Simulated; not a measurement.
# The InAs/GaSb superlattice along [001]: levels across the interface, part 3 of 3

Wanted: how the levels line up in the InAs/GaSb superlattice along [001]. Spin–orbit coupling is left out of the bands unless a step names it.

DFT, LDA, plane-wave PAW, default files, scalar-relativistic.

So far: Starting point; Relaxation; Bands by layer.

### Step 3. Bands by layer (continued)

The intensity has structure finer than the step of the table below, so its rows give means over 2 eV, whole bins alone (the curve runs from -29.9 to 1.41 eV). Peaks (eV: height): As K-beta valence -2.2: 100.0; As K-beta valence, E along x -2.2: 101; As K-beta valence, E along y -2.3: 98.8; As K-beta valence, E along z -2.2: 101; As L3-N1 -10.8: 99.9.

Shapes are the site's partial DOS without matrix elements, which overweights lines from ligand s bands. Intensity against emission energy less the core level's binding energy, zero at the top of the filled bands on the mesh; means over each step; 7 of 10 lines; values in % of the unpolarised maximum:

| emission energy less the core level's binding energy (eV) | As K-beta valence | As K-beta valence, E along x | As K-beta valence, E along y | As K-beta valence, E along z | As L3-N1 | Ga K-beta valence | Ga K-beta valence, E along x |
| --- | --- | --- | --- | --- | --- | --- | --- |
| -28 | 0.398 | 0.400 | 0.397 | 0.397 | 0.314 | 0.857 | 0.883 |
| -26 | 0.476 | 0.478 | 0.476 | 0.475 | 0.405 | 0.668 | 0.679 |
| -24 | 0.583 | 0.585 | 0.582 | 0.581 | 0.545 | 0.686 | 0.691 |
| -22 | 0.735 | 0.737 | 0.734 | 0.732 | 0.777 | 0.833 | 0.835 |
| -20 | 0.971 | 0.975 | 0.972 | 0.966 | 1.21 | 1.10 | 1.10 |
| -18 | 1.42 | 1.42 | 1.42 | 1.41 | 2.27 | 1.59 | 1.57 |
| -16 | 2.56 | 2.58 | 2.56 | 2.54 | 7.01 | 2.67 | 2.58 |
| -14 | 3.75 | 3.80 | 3.73 | 3.71 | 14.6 | 5.00 | 4.73 |
| -12 | 4.57 | 4.55 | 4.65 | 4.52 | 53.9 | 14.0 | 12.9 |
| -10 | 7.11 | 7.00 | 7.32 | 7.01 | 69.0 | 30.2 | 31.0 |
| -8 | 15.6 | 15.3 | 16.3 | 15.2 | 13.2 | 21.4 | 22.9 |
| -6 | 40.6 | 41.0 | 40.9 | 39.8 | 10.6 | 27.3 | 28.1 |
| -4 | 65.9 | 66.2 | 65.9 | 65.7 | 9.36 | 60.8 | 60.8 |
| -2 | 93.1 | 93.7 | 91.6 | 94.1 | 5.28 | 91.4 | 92.5 |
| 0 | 42.4 | 42.8 | 40.5 | 43.8 | 1.67 | 36.4 | 37.8 |

Sums over each group's atoms; left-over states aren't shared out by site. Site centres, by row:

| group | element | shell | occupied states | centre of occupied part (eV) | centre up to the window's top (eV) |
| --- | --- | --- | --- | --- | --- |
| InAs middle | As | 4s | 1.532 | -10.3 | -8.229 |
| InAs middle | As | 4p | 3.693 | -3.168 | -2.1 |
| InAs middle | In | 5s | 1.089 | -6.337 | -3.154 |
| InAs middle | In | 5p | 1.668 | -4.671 | -1.576 |
| InAs middle | In | 4d | 9.98 | -14.47 | -14.46 |
| GaSb middle | Sb | 5s | 1.413 | -9.079 | -6.802 |
| GaSb middle | Sb | 5p | 3.225 | -3.227 | -1.818 |
| GaSb middle | Sb | 4d | 9.991 | -28.63 | -28.61 |
| GaSb middle | Ga | 4s | 1.226 | -6.965 | -4.234 |
| GaSb middle | Ga | 4p | 2.111 | -4.274 | -1.507 |
| GaSb middle | Ga | 3d | 9.989 | -15.04 | -15.03 |
| other atoms | In | 5s | 3.313 | -6.309 | -3.201 |
| other atoms | In | 5p | 5.141 | -4.565 | -1.482 |
| other atoms | In | 4d | 29.94 | -14.48 | -14.47 |
| other atoms | As | 4s | 4.586 | -10.33 | -8.255 |
| other atoms | As | 4p | 10.96 | -3.215 | -2.104 |
| other atoms | Ga | 4s | 3.645 | -6.978 | -4.202 |
| other atoms | Ga | 4p | 6.152 | -4.366 | -1.566 |
| other atoms | Ga | 3d | 29.97 | -15.05 | -15.04 |
| other atoms | Sb | 5s | 4.259 | -9.035 | -6.804 |
| other atoms | Sb | 5p | 9.817 | -3.153 | -1.816 |
| other atoms | Sb | 4d | 29.97 | -28.58 | -28.57 |

The spectra weight each projected shell by its atomic cross section (Dirac–Hartree–Slater) and angular factor, for unpolarised light with the analyser at 45° from the beam. Broadening, on top of any smearing of the DOS itself: a Gaussian of 0.2 eV and a Lorentzian of 0.05 eV plus 0.05 times the binding energy (full widths), Fermi edge at 77 K. Curves are cut 10 eV under the photon energy, above any shell that the free atom's threshold puts out of reach, or at the lower edge of the window: 11.2 eV at 21.2 eV, 29.9 eV at 60 eV, 29.9 eV at 900 eV, 29.9 eV at 1486.7 eV and 29.9 eV at 5414.7 eV. Dipole terms alone, which is rough above 3 keV; no background, satellites or final-state effects.

Share of each shell in the spectrum's area (%), by photon energy:

| shell | 21.2 eV | 60 eV | 900 eV | 1486.7 eV | 5414.7 eV |
| --- | --- | --- | --- | --- | --- |
| In 5s | 0.1 | 0.0 | 0.4 | 0.6 | 2.2 |
| In 5p | 6.5 | 0.0 | 0.3 | 0.4 | 1.2 |
| In 4d | 0.0 | 36.4 | 32.9 | 34.5 | 30.9 |
| As 4s | 0.1 | 0.1 | 0.9 | 1.4 | 4.8 |
| As 4p | 50.5 | 0.2 | 1.6 | 2.1 | 3.4 |
| Ga 4s | 0.1 | 0.1 | 0.5 | 0.7 | 2.3 |
| Ga 4p | 7.8 | 0.0 | 0.4 | 0.5 | 0.7 |
| Ga 3d | 0.0 | 10.3 | 24.5 | 17.2 | 6.5 |
| Sb 5s | 0.3 | 0.1 | 0.7 | 1.0 | 4.2 |
| Sb 5p | 34.5 | 0.2 | 1.1 | 1.7 | 5.0 |
| Sb 4d | 0.0 | 52.6 | 36.8 | 39.9 | 38.7 |

Regions along c: InAs middle from 3.0 to 7.4 Å, GaSb middle from 15.0 to 19.5 Å.

The largest force component on a free atom is 0.006 eV/Å, so the atoms are at rest for these settings too.

### Step 4. An end member: InAs

System of this step: InAs. The structure is tetragonal, space group I-4m2 (No. 119). Conventional cell: a = 4.268 Å, b = 4.268 Å, c = 6.009 Å, α = 90.00°, β = 90.00°, γ = 90.00°. In has 4 As at 2.61 Å nearest. Nearest to As lie 4 In at 2.61 Å. Farther neighbours are not listed.

The pure end member fixes one end of the scale.

input.yaml

```yaml
crystal:
  lattice:
    - [4.2680965312, 0.0, 0.0]
    - [0.0, 4.2680965312, 0.0]
    - [0.0, 0.0, 6.0093009894]
  atoms:
    - { symbol: In, position: [0.0, 0.0, 0.0] }
    - { symbol: As, position: [0.5, 0.0, 0.25] }
    - { symbol: In, position: [0.5, 0.5, 0.5] }
    - { symbol: As, position: [0.0, 0.5, 0.75] }
kpoints:
  mp_grid: { grid: [8, 8, 6] }
scf:
  occupations: { method: fermi_dirac, width: 0.02 }
  n_extra_bands: 8
hamiltonian:
  xc: lda
  pseudopotentials: { kind: paw }
output:
  forces: true
  stress: true
  write_potential: true
  volumetric_format: []
  dos:
    projected: true
    de: 0.05
    e_range: [-30, 12]
    nscf_kmesh: { grid: [10, 10, 8] }
```

The run is started by

```sh
$ dft run input.yaml --threads 4 --pin off --max-ram 11264MiB --backend cpu --events-out ev --progress --plain --runs-dir out
```

Numbers of over 12 decimals in the logs are rounded to 6 here.

What it wrote:

```text
[...]
Crystal: 4 atoms, lattice volume = 109.469 Å³
Basis set: ecut = 420 eV, 2157 PW (Γ)
Bands: 36, of which v1, the nominal top of the filled ones, is band 28 counted from 1 (27 counted from 0)
Symmetry: 16 space group operations
[...]
k-points: 60 of 384 (time reversal used)
[...]
SCF iter   1: F=—  HF=-20462.504851 eV  |F-HF|=—  |Δ(HF+E_count)|=         —  Δρ=7.20e-3  dr2=4.52e-2  ethr=1.77e-3  ⟨swp⟩=6.7  Hψ=9141  notcnv=0  defer=2
[...]
SCF iter   7: F=-20462.489348 eV  HF=-20462.489348 eV  |F-HF|=3.24e-10  |Δ(HF+E_count)|=   1.24e-7  Δρ=1.77e-6  dr2=3.04e-9  ethr=1.79e-10  ⟨swp⟩=12.8  Hψ=13663  notcnv=0
SCF 1 converged in 7 iterations: F = -20462.489348 eV  dr2 = 3.04e-9
[...]
SCF converged after 7 iterations
Free energy (F): -20462.489348 eV
[...]
Internal energy: -20462.489128 eV  (E = F + TS)
E sigma→0 (E₀):  -20462.489238 eV
Entropy (-TS):   -0.000220 eV (-0.055 meV/atom)
Fermi energy:    7.683081 eV
[...]
--- Stress (GPa, compression-positive) ---
       -0.063714       0.000000      -0.000000
        0.000000      -0.063714       0.000000
        0.000000       0.000000       0.050029
  P = ⅓ Tr σ = -0.0258 GPa (-0.258 kbar)
--- Band table (eV; the first three rows and the last of 60) ---
  k-point 0: bands = [... 24 lower, 5.2758, 7.2754, 7.6595, 7.6595, 7.6803, 9.0642, 9.5965, 11.4995, ... 4 higher]
  k-point 1: bands = [... 24 lower, 5.3839, 6.2171, 7.3878, 7.3878, 8.7357, 9.1264, 9.7632, 11.1244, ... 4 higher]
  k-point 2: bands = [... 24 lower, 5.6993, 5.6993, 6.8021, 6.8021, 9.3582, 9.8146, 10.1438, 10.4292, ... 4 higher]
  k-point 59: bands = [... 24 lower, 4.6469, 4.6469, 4.7194, 4.7194, 11.8498, 11.8498, 11.9038, 11.9038, ... 4 higher]
```

Wall time 6.1 s (4 threads of Intel Xeon 6975P-C (Granite Rapids), shared host); peak memory 0.56 GiB; 23 s of CPU time.

This step gave:

| Property | Result |
| --- | --- |
| free energy | -20462.4893 eV |
| energy at zero smearing | -20462.4892 eV |
| Fermi energy | 7.683 eV |
| symmetry operations | 16 |
| pressure | -0.02580 GPa |
| zero of energy | Fermi level |
| share of occupied states in no projected shell | 0.0018 of the occupied states in the window |
| DOS at the Fermi level | 0.0124 states/eV/cell |

The DOS has structure finer than the step of the table below, so its rows give means over 1 eV, whole bins alone (the curve runs from -16.1 to 5.03 eV). Peaks (eV: height): total -14.3: 110; As 4p -5.8: 3.44, -2.1: 2.44, 2.3: 1.20, 4.2: 1.09; In 5p -10.1: 0.908, -3.2: 1.13, 2.3: 1.59, 4.2: 2.32; As 4s -14.6: 1.14, -10.1: 2.77, 2.3: 0.521; In 5s -5.8: 3.49, 2.3: 1.03.

The DOS by E, zero at the Fermi level; means over each step; values in states/eV/cell:

| E (eV) | total | As 4p | In 5p | As 4s | In 5s | In 4d |
| --- | --- | --- | --- | --- | --- | --- |
| -15 | 2.43 | 0.00400 | 0.0212 | 0.134 | 0.00369 | 2.27 |
| -14 | 17.6 | 0.0992 | 0.0142 | 0.0727 | 0.00431 | 17.4 |
| -13 | 0 | 0 | 0 | 0 | 0 | 0 |
| -12 | 0.236 | 0.00448 | 0.0247 | 0.138 | 0.0634 | 0.00458 |
| -11 | 1.58 | 0.0393 | 0.291 | 0.939 | 0.233 | 0.0778 |
| -10 | 2.18 | 0.0243 | 0.462 | 1.43 | 0.114 | 0.145 |
| -9 | 0 | 0 | 0 | 0 | 0 | 0 |
| -8 | 0 | 0 | 0 | 0 | 0 | 0 |
| -7 | 0 | 0 | 0 | 0 | 0 | 0 |
| -6 | 1.94 | 0.883 | 0.114 | 0.0539 | 0.875 | 0.00630 |
| -5 | 1.28 | 0.579 | 0.0951 | 0.112 | 0.482 | 0.0101 |
| -4 | 0.485 | 0.222 | 0.0348 | 0.0695 | 0.152 | 0.00570 |
| -3 | 2.40 | 1.40 | 0.783 | 0.0593 | 0.125 | 0.0158 |
| -2 | 3.37 | 2.23 | 0.965 | 0.0418 | 0.0944 | 0.0258 |
| -1 | 2.29 | 1.71 | 0.503 | 0.0124 | 0.0286 | 0.0253 |
| 0 | 0.228 | 0.190 | 0.0311 | 6.5e-4 | 0.00140 | 0.00346 |
| 1 | 0.318 | 0.0783 | 0.0797 | 0.0554 | 0.0969 | 9.1e-4 |
| 2 | 2.70 | 0.645 | 0.941 | 0.343 | 0.588 | 0.00750 |
| 3 | 1.92 | 0.558 | 0.619 | 0.152 | 0.399 | 0.00460 |
| 4 | 2.98 | 0.746 | 1.47 | 0.0908 | 0.275 | 0.00668 |

From the Fermi level. The planar mean, electrostatic potential by z:

| z (Å) | planar mean, electrostatic potential (eV) |
| --- | --- |
| 0.00 | -4.24 |
| 0.27 | -3.85 |
| 0.40 | -3.38 |
| 0.67 | -2.44 |
| 0.80 | -2.02 |
| 1.07 | -0.977 |
| 1.20 | -0.441 |
| 1.47 | 0.246 |
| 1.60 | 0.167 |
| 1.87 | -0.707 |
| 2.00 | -1.25 |
| 2.27 | -2.24 |
| 2.40 | -2.65 |
| 2.67 | -3.63 |
| 2.80 | -4.02 |
| 3.07 | -4.22 |
| 3.21 | -4.02 |
| 3.47 | -3.12 |
| 3.61 | -2.65 |
| 3.87 | -1.78 |
| 4.01 | -1.25 |
| 4.27 | -0.194 |
| 4.41 | 0.167 |
| 4.67 | 0.0159 |
| 4.81 | -0.441 |
| 5.07 | -1.52 |
| 5.21 | -2.02 |
| 5.48 | -2.87 |
| 5.61 | -3.38 |
| 5.88 | -4.14 |

Recipe: projected DOS times atomic cross section and asymmetry factor (linear light, 0° from the polarisation), occupied states only, Fermi edge at 300 K, a Lorentzian width of 0.1 eV growing by 0.08 eV per eV of binding energy, and a resolution of 0.15 eV. Curves are cut 10 eV under the photon energy, above any shell that the free atom's threshold puts out of reach, or at the lower edge of the window: 11.2 eV at 21.2 eV, 16.1 eV at 40.8 eV, 16.1 eV at 60 eV, 16.1 eV at 1486.7 eV and 16.1 eV at 5950 eV. Matrix elements of the solid and inelastic losses aren't modelled, nor non-dipole terms, which matter above 3 keV.

How the area divides among the shells (%):

| shell | 21.2 eV | 40.8 eV | 60 eV | 1486.7 eV | 5950 eV |
| --- | --- | --- | --- | --- | --- |
| In 5s | 0.0 | 0.4 | 0.3 | 2.0 | 9.2 |
| In 5p | 11.4 | 0.6 | 0.1 | 1.3 | 3.6 |
| In 4d | 0.0 | 95.2 | 98.7 | 85.6 | 59.4 |
| As 4s | 0.1 | 1.2 | 0.7 | 5.1 | 19.5 |
| As 4p | 88.5 | 2.6 | 0.2 | 6.1 | 8.4 |

The DOS rests on a finite mesh, so a small value at the Fermi level is uncertain. At the Fermi level the DOS is 0.01 states/eV a cell, a small value.

### Step 5. An end member: GaSb

System of this step: GaSb. It takes space group I-4m2 (No. 119, tetragonal). Conventional cell: a = 4.268 Å, b = 4.268 Å, c = 6.059 Å, α = 90.00°, β = 90.00°, γ = 90.00°. Nearest to Ga lie 4 Sb at 2.62 Å. Nearest to Sb lie 4 Ga at 2.62 Å. Farther neighbours are not listed.

The pure end member fixes one end of the scale.

input.yaml, the sections that differ from step 4:

```yaml
crystal:
  lattice:
    - [4.2680965312, 0.0, 0.0]
    - [0.0, 4.2680965312, 0.0]
    - [0.0, 0.0, 6.0585848607]
  atoms:
    - { symbol: Ga, position: [0.0, 0.0, 0.0] }
    - { symbol: Sb, position: [0.5, 0.0, 0.25] }
    - { symbol: Ga, position: [0.5, 0.5, 0.5] }
    - { symbol: Sb, position: [0.0, 0.5, 0.75] }
# kpoints, scf, hamiltonian, output: as in step 4
```

What it wrote:

```text
[...]
Crystal: 4 atoms, lattice volume = 110.367 Å³
Basis set: ecut = 420 eV, 2165 PW (Γ)
Bands: 36, of which v1, the nominal top of the filled ones, is band 28 counted from 1 (27 counted from 0)
Symmetry: 16 space group operations
[...]
k-points: 60 of 384 (time reversal used)
[...]
SCF iter   1: F=—  HF=-20086.107851 eV  |F-HF|=—  |Δ(HF+E_count)|=         —  Δρ=5.87e-3  dr2=1.65e-2  ethr=1.77e-3  ⟨swp⟩=6.6  Hψ=9943  notcnv=0
[...]
SCF iter   7: F=-20086.101691 eV  HF=-20086.101691 eV  |F-HF|=5.78e-9  |Δ(HF+E_count)|=   1.46e-9  Δρ=3.49e-6  dr2=2.08e-8  ethr=1.79e-10  ⟨swp⟩=13.3  Hψ=15895  notcnv=0
SCF 1 converged in 7 iterations: F = -20086.101691 eV  dr2 = 2.08e-8
[...]
SCF converged after 7 iterations
Free energy (F): -20086.101691 eV
[...]
Internal energy: -20086.101560 eV  (E = F + TS)
E sigma→0 (E₀):  -20086.101625 eV
Entropy (-TS):   -0.000131 eV (-0.033 meV/atom)
Fermi energy:    7.927174 eV
[...]
--- Stress (GPa, compression-positive) ---
        0.216795       0.000000      -0.000000
        0.000000       0.216795      -0.000000
       -0.000000      -0.000000      -0.034003
  P = ⅓ Tr σ = 0.1332 GPa (1.332 kbar)
--- Band table (eV; the first three rows and the last of 60) ---
  k-point 0: bands = [... 24 lower, 5.1895, 7.8555, 7.8786, 7.8786, 7.9550, 8.6944, 8.9928, 10.6329, ... 4 higher]
  k-point 1: bands = [... 24 lower, 5.2981, 6.4773, 7.5035, 7.5035, 8.6458, 9.2234, 9.2909, 10.3781, ... 4 higher]
  k-point 2: bands = [... 24 lower, 5.6185, 5.6185, 6.7992, 6.7992, 8.7456, 9.4980, 9.9027, 10.5682, ... 4 higher]
  k-point 59: bands = [... 24 lower, 4.3465, 4.3465, 4.5733, 4.5733, 11.5950, 11.5950, 12.1306, 12.1306, ... 4 higher]
```

It took 6.3 s on 4 threads; peak memory 0.56 GiB.

Numbers from this step:

```
free energy                                    : -20086.1017 eV
energy at zero smearing                        : -20086.1016 eV
Fermi energy                                   : 7.927 eV
pressure                                       : 0.1332 GPa
gap on the k-mesh                              : 0.07646 eV
zero of energy                                 : valence-band maximum
share of occupied states in no projected shell : 0.0014 of the occupied states in the window
```

Simulated valence spectra by photon energy, shown to 13 eV, since a deeper line would dwarf them at some energies; the 100 % can be that line's tail at the edge; this run's widths, added to any smearing of the DOS itself: Gaussian 0.6 eV, Lorentzian 0.05 eV plus 0.05 an eV of depth. Table of intensity by binding energy, zero at the valence-band maximum; values in % of the maximum within 13 eV:

| binding energy (eV) | 21.2 eV | 150 eV | 900 eV | 1486.7 eV | 8047.8 eV |
| --- | --- | --- | --- | --- | --- |
| -1 | 0.872 | 2.03 | 4.39 | 3.49 | 1.00 |
| 0 | 6.70 | 2.95 | 9.23 | 8.90 | 4.22 |
| 1 | 57.7 | 9.01 | 49.3 | 54.7 | 31.9 |
| 2 | 97.5 | 14.3 | 83.6 | 93.7 | 56.2 |
| 3 | 82.5 | 14.0 | 76.3 | 85.0 | 52.5 |
| 4 | 28.6 | 9.12 | 36.1 | 38.8 | 25.8 |
| 5 | 14.6 | 10.2 | 32.7 | 34.8 | 27.0 |
| 6 | 29.6 | 17.5 | 63.1 | 70.1 | 56.9 |
| 7 | 18.6 | 15.2 | 46.7 | 49.8 | 38.4 |
| 8 | 2.40 | 11.3 | 19.8 | 16.5 | 9.45 |
| 9 | 4.77 | 21.5 | 46.9 | 45.7 | 41.5 |
| 10 | 10.7 | 38.7 | 95.1 | 98.6 | 97.6 |
| 11 | 4.56 | 37.8 | 67.6 | 61.2 | 49.6 |
| 12 | - | 51.0 | 59.4 | 39.2 | 13.9 |

Maxima picked by a test of local sharpness, so broad peaks and shoulders can be missing; peaks within 0.45 eV of a curve's cut are left out. Valence peaks, by row:

| photon energy (eV) | binding energy (eV) | height (% of the maximum within 13 eV) | main shell | its share (%) |
| --- | --- | --- | --- | --- |
| 21.2 | 9.851 | 10.89 | Ga 4p | 63.55 |
| 21.2 | 6.401 | 37.78 | Sb 5p | 90.22 |
| 21.2 | 2.301 | 100 | Sb 5p | 81.43 |
| 150 | 28.75 | 35.96 | Sb 4d | 91.71 |
| 150 | 15.15 | 2331 | Ga 3d | 99.97 |
| 150 | 10.05 | 38.72 | Ga 3d | 58.67 |
| 150 | 6.451 | 21.45 | Ga 4s | 44.61 |
| 150 | 2.451 | 14.93 | Sb 5p | 34.88 |
| 900 | 28.75 | 2610 | Sb 4d | 99.89 |
| 900 | 15.15 | 2147 | Ga 3d | 99.41 |
| 900 | 9.901 | 95.92 | Sb 5s | 52.93 |
| 900 | 6.451 | 79.91 | Ga 4s | 44.15 |
| 900 | 2.351 | 86.78 | Sb 5p | 62.8 |
| 1487 | 28.75 | 2273 | Sb 4d | 99.92 |
| 1487 | 15.15 | 1129 | Ga 3d | 98.93 |
| 1487 | 9.851 | 100 | Sb 5s | 63.22 |
| 1487 | 6.451 | 89.7 | Ga 4s | 46.65 |
| 1487 | 2.351 | 97.21 | Sb 5p | 68.69 |
| 8048 | 28.75 | 305.2 | Sb 4d | 99.89 |
| 8048 | 15.15 | 48.09 | Ga 3d | 89.05 |
| 8048 | 9.851 | 100 | Sb 5s | 83.17 |
| 8048 | 6.451 | 73.08 | Ga 4s | 54.71 |
| 8048 | 2.401 | 58.68 | Sb 5p | 75.97 |

From the valence-band maximum. Table of planar mean, electrostatic potential by z:

| z (Å) | planar mean, electrostatic potential (eV) |
| --- | --- |
| 0.00 | -2.10 |
| 0.27 | -2.09 |
| 0.40 | -2.12 |
| 0.67 | -2.47 |
| 0.81 | -2.67 |
| 1.08 | -3.11 |
| 1.21 | -3.35 |
| 1.48 | -3.58 |
| 1.62 | -3.55 |
| 1.88 | -3.24 |
| 2.02 | -2.98 |
| 2.29 | -2.57 |
| 2.42 | -2.37 |
| 2.69 | -2.10 |
| 2.83 | -2.09 |
| 3.10 | -2.10 |
| 3.23 | -2.09 |
| 3.50 | -2.18 |
| 3.64 | -2.37 |
| 3.90 | -2.76 |
| 4.04 | -2.98 |
| 4.31 | -3.44 |
| 4.44 | -3.55 |
| 4.71 | -3.51 |
| 4.85 | -3.35 |
| 5.12 | -2.86 |
| 5.25 | -2.67 |
| 5.52 | -2.26 |
| 5.65 | -2.12 |
| 5.92 | -2.10 |

Recipe: projected DOS times atomic cross section and asymmetry factor (linear light, 30° from the polarisation), occupied states only, Fermi edge at 77 K, a Lorentzian width of 0.05 eV growing by 0.05 eV per eV of binding energy, and a resolution of 0.6 eV. Curves are cut 10 eV under the photon energy, above any shell that the free atom's threshold puts out of reach, or at the lower edge of the window: 11.2 eV at 21.2 eV, 30 eV at 150 eV, 30 eV at 900 eV, 30 eV at 1486.7 eV and 30 eV at 8047.8 eV. Matrix elements of the solid and inelastic losses aren't modelled, nor non-dipole terms, which matter above 3 keV.

How the area divides among the shells (%):

| shell | 21.2 eV | 150 eV | 900 eV | 1486.7 eV | 8047.8 eV |
| --- | --- | --- | --- | --- | --- |
| Ga 4s | 0.3 | 0.7 | 1.1 | 1.7 | 9.3 |
| Ga 4p | 18.8 | 0.3 | 0.7 | 0.9 | 1.3 |
| Ga 3d | 0.0 | 95.9 | 36.6 | 25.2 | 5.6 |
| Sb 5s | 0.2 | 0.8 | 1.5 | 2.4 | 18.4 |
| Sb 5p | 80.7 | 0.5 | 2.2 | 3.5 | 13.6 |
| Sb 4d | 0.0 | 1.8 | 57.9 | 66.3 | 51.7 |

### Step 6. What came out

**Reading.** No offset is given: the route used here needs clear gaps, and this functional, which underestimates gaps, leaves none in the superlattice and InAs. A full set of core levels wasn't obtained in this session. At 21.2 eV the valence spectrum has its highest listed peaks within 10.8 eV at 1.8 eV (As 4p), 2.4 eV (As 4p) and 6.0 eV (As 4p). At 1486.7 eV the valence spectrum has its highest listed peaks within 13 eV at 1.8 eV (mixed, As 4p leading), 2.4 eV (mixed, As 4p leading), 6.0 eV (mixed, As 4p leading) and 10.6 eV (mixed, As 4s leading), and the deeper In 4d line at 14.7 eV is higher still (without the spin–orbit splitting that a measurement shows). The shell named is the one with most of the intensity, cross sections included, not always the one with most states there. The k-mesh shows a small opening between filled and empty bands, but along the path they come within 0.05 eV of each other or close in steeply between the sampled points, which is below what this mesh and smearing resolve, so no gap is quoted; energies count from the top of the filled bands on the mesh, a little under the Fermi level. Semilocal functionals put filled localised shells such as In 4d too near the top of the filled states. Spin–orbit coupling is left out, which matters for the heavy atoms here.

[Logs are printed without paths, hosts, clocks, repeated set-up lines and the standing remarks that a program may print on its own settings, such as how far it seeks lower states.]

[Hosts, paths, dates, database ids (printed as entryN), source tags and the programs' standing remarks are cut or masked in the printed files.]

[Maps of the electrostatic potential energy from the program leave out the sawtooth potential of an applied field or a dipole correction, so their vacuum need not be flat; work functions include it.]
